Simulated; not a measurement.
# BAs: electronic free energy of the static lattice less the lowest against volume, fitted and tested on a withheld row

System: BAs, 1 B and 1 As in the cell, space group F-43m. From the study “BAs: band edges against volume”.

Method: DFT r2SCAN, spin-orbit coupling, plane waves, PAW; PAW set soft_1. Settings shared by all rows: cutoff 500 eV, 8×8×8 k-mesh, Gaussian occupations, smearing width 0.01 eV, PAW set soft 1. A parabola through the 5 volumes nearest rest with the conduction minimum at Γ–X gives dE_g/dlnV = 1.00 eV at V/V0 = 1, and the pressures give a bulk modulus of 141 GPa there, so the gap moves by -7 meV/GPa. Semilocal functionals usually give gaps that are too small, and light masses that are too light along with them.

Each row is one run; the cell is scaled evenly and the fractional positions agree within 0.0002.

The table, with one value held back (times on 4 threads of Intel Xeon at 2.50GHz (Skylake/Cascade Lake), shared host):

```tsv
volume (Å³/atom)	electronic free energy of the static lattice less the lowest (meV/atom)	time
12.032	107.5	21 s
12.442	57.2	23 s
12.852	24.1	22 s
13.126	10.3	23 s
13.399	?	28 s
13.673	0.0	29 s
13.946	2.3	27 s
14.22	9.0	27 s
14.493	19.6	25 s
```

What electronic free energy of the static lattice less the lowest should the row at volume = 13.399 Å³/atom hold? Fit a suitable law to the other rows.

**Law.** Energy against volume follows the Birch–Murnaghan form, which is a polynomial in the Eulerian strain: third order, a cubic in t = (V/13.399)^(−2/3) − 1. In symbols, E = c0 + c1 t + c2 t² + c3 t³, with electronic free energy of the static lattice less the lowest in meV/atom.

**Fit.** Least squares on 8 rows gives c0 = 2.4944, c1 = 373.689, c2 = 13931.6 and c3 = 358.513.

```tsv
volume (Å³/atom)	t	computed	fit	computed − fit
12.032	0.074376	107.5	107.50	0.00
12.442	0.050642	57.2	57.19	0.01
12.852	0.028177	24.1	24.09	0.01
13.126	0.013818	10.3	10.32	-0.02
13.673	-0.013405	0.0	-0.01	0.01
13.946	-0.026322	2.3	2.30	0.00
14.22	-0.038871	9.0	9.00	0.00
14.493	-0.050978	19.6	19.60	0.00
```

The slope vanishes at t = -0.01342, so the minimum lies at V = 13.399 × (1 + t)^(−3/2) = 13.67 Å³/atom. There B = V d²E/dV² = (4/9)(1 + t)² (d²E/dt²) / V = 141 GPa.

**Prediction.** At volume = 13.399 Å³/atom, t = 0, so the law predicts 2.49 meV/atom. The computed value is 2.5 meV/atom, within one unit of its last digit of the prediction. The row lies between fitted rows, so this is an interpolation. The miss is of the size of the rounding of the printed values.

[Launcher and loader lines and one remark on files are left out of these logs.]

[Logs are printed without paths, hosts, clocks, repeated set-up lines and the standing remarks that a program may print on its own settings, such as how far it seeks lower states.]

[Hosts, paths, dates, database ids (printed as entryN), source tags and the programs' standing remarks are cut or masked in the printed files.]
